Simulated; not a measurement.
# Ag2S (P2_1/c): a band-gap study from LDA to G0W0 at the band limit, part 2 of 2

Wanted: the gap of Ag2S (P2_1/c) by functionals, hybrids and G0W0, carried to the basis limit, with what remains uncertain.

Density functionals, hybrids, G0W0, plane waves, PAW. Known limits of the many-body steps: not at the basis limit; d shell near the gap, gap tends to lie low; no spin-orbit coupling; coarse k mesh.

So far. Step 10 (G0W0@HSE06, 4×2×2 mesh, 1045 empty bands, screening to …): Against the run with 4×2×2 mesh, 1045 empty bands, screening to 160 eV on LDA, the gap moves by +0.42 eV, while the start moved by +0.70 eV. Step 11 (G0W0@LDA, 4×2×2 mesh, 1045 empty bands, screening to …): Against the run with 4×2×2 mesh, 1045 empty bands, screening to 160 eV, the gap moves by +0.03 eV.

In doubt: one-shot GW on d or f shells is unsure (steps 7, 8, 9, 10, 11, 12, 13), so the values of those runs are not to be relied on; masses and optical values from hybrid runs of this build are listed as unsure (steps 10, 13), which bears on the screening that GW takes from such a start.

## (12) G0W0@LDA, 4×2×2 mesh, 1548 empty bands, screening to 208 eV, hard PAW files

Other atomic data (hard PAW) test the pseudisation: the cutoff goes from 420 to 510 eV, with the same valence electrons. Bands and screening cutoff change too, so the step is no clean test of the files.

Input file input.yaml:

```yaml
crystal:
  lattice:
    - [4.231, 0.0, 0.0]
    - [0.0, 6.93, 0.0]
    - [-2.9302236439, 0.0, 7.7552644279]
  atoms:
    - { symbol: Ag, position: [0.4562, 0.9831, 0.6925] }
    - { symbol: Ag, position: [0.5438, 0.4831, 0.8075] }
    - { symbol: Ag, position: [0.5438, 0.0169, 0.3075] }
    - { symbol: Ag, position: [0.4562, 0.5169, 0.1925] }
    - { symbol: Ag, position: [0.8535, 0.6787, 0.5638] }
    - { symbol: Ag, position: [0.1465, 0.1787, 0.9362] }
    - { symbol: Ag, position: [0.1465, 0.3213, 0.4362] }
    - { symbol: Ag, position: [0.8535, 0.8213, 0.0638] }
    - { symbol: S, position: [0.2388, 0.762, 0.8694] }
    - { symbol: S, position: [0.7612, 0.262, 0.6306] }
    - { symbol: S, position: [0.7612, 0.238, 0.1306] }
    - { symbol: S, position: [0.2388, 0.738, 0.3694] }
kpoints:
  mp_grid: { grid: [4, 2, 2] }
hamiltonian:
  xc: lda
  pseudopotentials: { kind: paw, source: dft }
scf:
  occupations: { method: fixed }
gw:
  n_empty_bands: 1548
  ecut_chi: 208.0
  qp_bands: [v4, c4]
  qp_kpoints: band_edges
  screening: { model: contour_deformation }
```

Run with:

```sh
> dft run input.yaml --threads 3 --pin off --max-ram 92160MiB --backend cuda --events-out ev --progress --plain --runs-dir out --devices 1 --max-vram 13GiB
```

Run time: 3 min. Hardware: 1 × NVIDIA H100 80GB HBM3 (shared by 6 runs) with 3 threads of AMD EPYC 7R13 (Zen 3), shared host; peak memory 7.9 GiB.

This step gave:

```
bands summed                                 : 1636
RPA ε∞ on this mesh (eigenvalues)            : 15.74, 16.81, 23.75
plane waves in the screening matrix          : 1531
G0W0 gap on the mesh                         : 0.9798 eV
k of the valence top                         : 0, 0, 0
k of the conduction bottom                   : 0, 0, 0
starting gap on the mesh                     : 0.6000 eV
least direct G0W0 gap on the computed points : 0.9798 eV
```

Against the run with 4×2×2 mesh, 1045 empty bands, screening to 160 eV, the gap moves by +0.001 eV.

## (13) G0W0@PBE0, 4×2×2 mesh, 1045 empty bands, screening to 160 eV

This step: G0W0 on PBE0, plane waves, PAW.

input.yaml, as its differences from that of step 12:

```diff
@@ -21,4 +21,3 @@
 hamiltonian:
-  xc: lda
-  pseudopotentials: { kind: paw, source: dft }
+  xc: pbe0
 scf:
@@ -26,4 +25,4 @@
 gw:
-  n_empty_bands: 1548
-  ecut_chi: 208.0
+  n_empty_bands: 1045
+  ecut_chi: 160.0
   qp_bands: [v4, c4]
```

Elapsed: 6.4 min, on 1 × NVIDIA H100 80GB HBM3 (shared by 6 runs) with 3 threads; peak memory 4.7 GiB.

Numbers from this step:

```yaml
bands_summed: 1133
rpa_eps_infinity_on_this_mesh_eigenvalues: 6.867, 7.541, 7.995
plane_waves_in_the_screening_matrix: 1043
g0w0_gap_on_the_mesh: 1.558 eV
k_of_the_valence_top: 0, 0, 0
k_of_the_conduction_bottom: 0, 0, 0
starting_gap_on_the_mesh: 1.950 eV
least_direct_g0w0_gap_on_the_computed_points: 1.558 eV
```

Against the run with 4×2×2 mesh, 1045 empty bands, screening to 160 eV on HSE06, the gap moves by +0.16 eV, while the start moved by +0.65 eV.

## (14) The ladder

Times are wall times on 1 × NVIDIA H100 80GB HBM3 (shared by 6 runs) with 3 threads of AMD EPYC 7R13 (Zen 3), shared host, good to a factor of about two. G0W0 rows are gaps on the mesh, lowered by the amount that the mesh misses the start's edges, a rough step that assumes the same correction there.

```
                                    level  gap (eV)  least direct gap (eV)     time
                                      LDA      0.57                   0.60     20 s
                                  LDA+SOC      0.57                   0.59     23 s
                                    HSE06      1.28                   1.30     46 s
                                     PBE0      1.93                   1.95     48 s
               G0W0@LDA (171 empty bands)      0.93                      -     18 s
               G0W0@LDA (485 empty bands)      0.95                      -     27 s
              G0W0@LDA (1045 empty bands)      0.95                      -  2.6 min
            G0W0@HSE06 (1045 empty bands)      1.38                      -  5.1 min
G0W0@LDA (1045 empty bands, plasmon pole)      0.98                      -  2.6 min
    G0W0@LDA (1548 empty bands, hard PAW)      0.95                      -    3 min
             G0W0@PBE0 (1045 empty bands)      1.54                      -  6.4 min
```

## (15) Adding up the best estimate

```
                                                                   term      eV  running total (eV)
                                             G0W0 on the mesh, top rung   0.978               0.978
to the limit, by a line in one over the bands through the two top rungs  +0.005               0.983
                                                band edges off the mesh  −0.026               0.957
                                            spin-orbit change, from LDA  −0.001               0.956
```

Changes that are not added in, each against a run with equal bands and cutoff:

```
                                 change     eV
                            start HSE06  +0.42
plasmon pole in place of full frequency  +0.03
                             start PBE0  +0.58
```

## (16) Outcome

```json
{
  "LDA gap": "0.57 eV, indirect (only 30 meV under the direct gap)",
  "HSE06": "1.28 eV",
  "PBE0": "1.93 eV",
  "G0W0, top rung on the mesh": "0.98 eV",
  "best estimate, G0W0@LDA with spin-orbit change": "0.96 eV",
  "GW settings of the top rung": "4×2×2 mesh, 1045 empty bands, screening to 160 eV",
  "known limits": "one-shot GW, static lattice; one k mesh, untested; d shell near the gap, gap tends to lie low; coarse k mesh"
}
```

What this shows: The best estimate for G0W0@LDA is 0.96 eV, indirect (only 22 meV under the direct gap) by LDA+SOC, against 0.57 eV at the start (both with spin-orbit coupling). The pair of rungs below gives a limit +0.01 eV away. On hard PAW files with 1636 bands the gap on the mesh is 0.98 eV, against a limit of 0.98 eV on default PAW files; that run is itself short of its own limit, so the pair doesn't isolate the files. Of the changes left open the largest, +0.58 eV, comes from starting at PBE0. Among the functionals HSE06 comes nearest: +0.32 eV from the estimate. The RPA ε∞ on the GW mesh averages 18.8 against 13.3 from perturbation theory, which takes a denser mesh of its own: the GW mesh overstates the screening, which tends to leave the correction low. All runs took 28 min, 73 % of it in G0W0. The 4×2×2 mesh is coarse for this cell (its supercell is 14 Å along the shortest edge). The RPA ε∞ on it, from the LDA start, is 15.78, 16.85 and 23.84; such meshes misread the long-range screening, most where the gap is narrow. A d shell, filled or nearly so, lies near the gap. One-shot GW converges very slowly in bands there, not always from below, and on a semilocal start the gap tends to come out low; starts rich in exact exchange can overshoot instead.

[Paths, hosts, dates, memory and timing lines, banners, echoed tables and standing remarks are left out of the program output.]

[Logs are printed without paths, hosts, clocks, repeated set-up lines and the standing remarks that a program may print on its own settings, such as how far it seeks lower states.]

[Runs of the session that timed out or met a known fault of the program may be left out.]

[Cells called generated may have been cut or substituted from an entry of the Crystallography Open Database or the Materials Project.]

[Hosts, paths, dates, database ids (printed as entryN), source tags and the programs' standing remarks are cut or masked in the printed files.]
